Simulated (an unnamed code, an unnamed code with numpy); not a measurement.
## Cd2TeSe: pressure against V/V0, fitted and tested on a withheld row

System: Cd2TeSe, 2 Cd, 1 Te and 1 Se in the cell, space group P-4m2. Cell as run: a = 4.451, b = 4.451, c = 6.269 Å, angles 90.0, 90.0, 90.0°, 4 atoms. From the study “Cd2TeSe: band edges against volume”.

Method: DFT PBEsol, scalar-relativistic, plane waves, PAW (unnamed code). Settings shared by all rows: cutoff 420 eV, 8×8×6 k-mesh. A parabola through the 4 points from -2.3 to 3.3 GPa with the conduction minimum at Γ gives a gap of 0.40 eV and a slope of 42 meV/GPa at zero pressure. Semilocal functionals usually give gaps that are too small, and light masses that are too light along with them. Spin–orbit coupling is left out, which can shift and split bands of the heavier elements.

Computed values, one withheld:

| V/V0 | pressure (GPa) |
| --- | --- |
| 0.85 | 10.96 |
| 0.9 | 6.23 |
| 0.94 | ? |
| 0.97 | 1.51 |
| 1.03 | -1.27 |
| 1.06 | -2.34 |

**Question.** Choose a law, fit it, and give the withheld pressure (V/V0 = 0.94).

**Law.** The bulk modulus is B = −dP/d ln V, and it changes with volume, so the pressure is fitted as a parabola in u = ln(V/0.97). In symbols, P = c0 + c1 u + c2 u², with pressure in GPa.

**Fit.** Least squares on 5 rows gives c0 = 1.4833, c1 = -54.3133 and c2 = 130.682.

| V/V0 | u | computed | fit | computed − fit |
| --- | --- | --- | --- | --- |
| 0.85 | -0.13206 | 10.96 | 10.935 | 0.025 |
| 0.9 | -0.074901 | 6.23 | 6.285 | -0.055 |
| 0.97 | 0 | 1.51 | 1.483 | 0.027 |
| 1.03 | 0.060018 | -1.27 | -1.306 | 0.036 |
| 1.06 | 0.088728 | -2.34 | -2.307 | -0.033 |

At V = 0.97, where u = 0, the slope gives B = −dP/d ln V = 54.3 GPa. The fit crosses zero pressure at u = 0.0294, V = 0.9989.

**Prediction.** At V/V0 = 0.94, u = -0.031416, so the law predicts 3.319 GPa. The computed value is 3.30 GPa, 0.019 below the prediction (0.6 % of it). The row lies between fitted rows, so this is an interpolation. The miss is smaller than the rms residual of the fit, 0.037.

Wall times in the study that this comes from, which may hold more runs than are used here (unnamed code, PBEsol, Cd2TeSe, 4 atoms, cutoff 420 eV), all on 4 threads of Arm Neoverse V2, shared host:

| run | k-mesh | dense mesh | runs | wall time |
| --- | --- | --- | --- | --- |
| SCF | 4×4×4 | – | 1 | 2.1 s |
| cell relaxation | 8×8×6 | – | 8 | 16 to 55 s each |
| SCF, dense-mesh levels and bands, from a saved state | 8×8×6 | 10×10×8 | 6 | 18 to 23 s each |
| SCF and states at listed k-points, from a saved state | 8×8×6 | – | 6 | 21 to 27 s each |

[Hosts, paths, dates, database ids (printed as entryN), source tags and the programs' standing remarks are cut or masked in the printed files.]
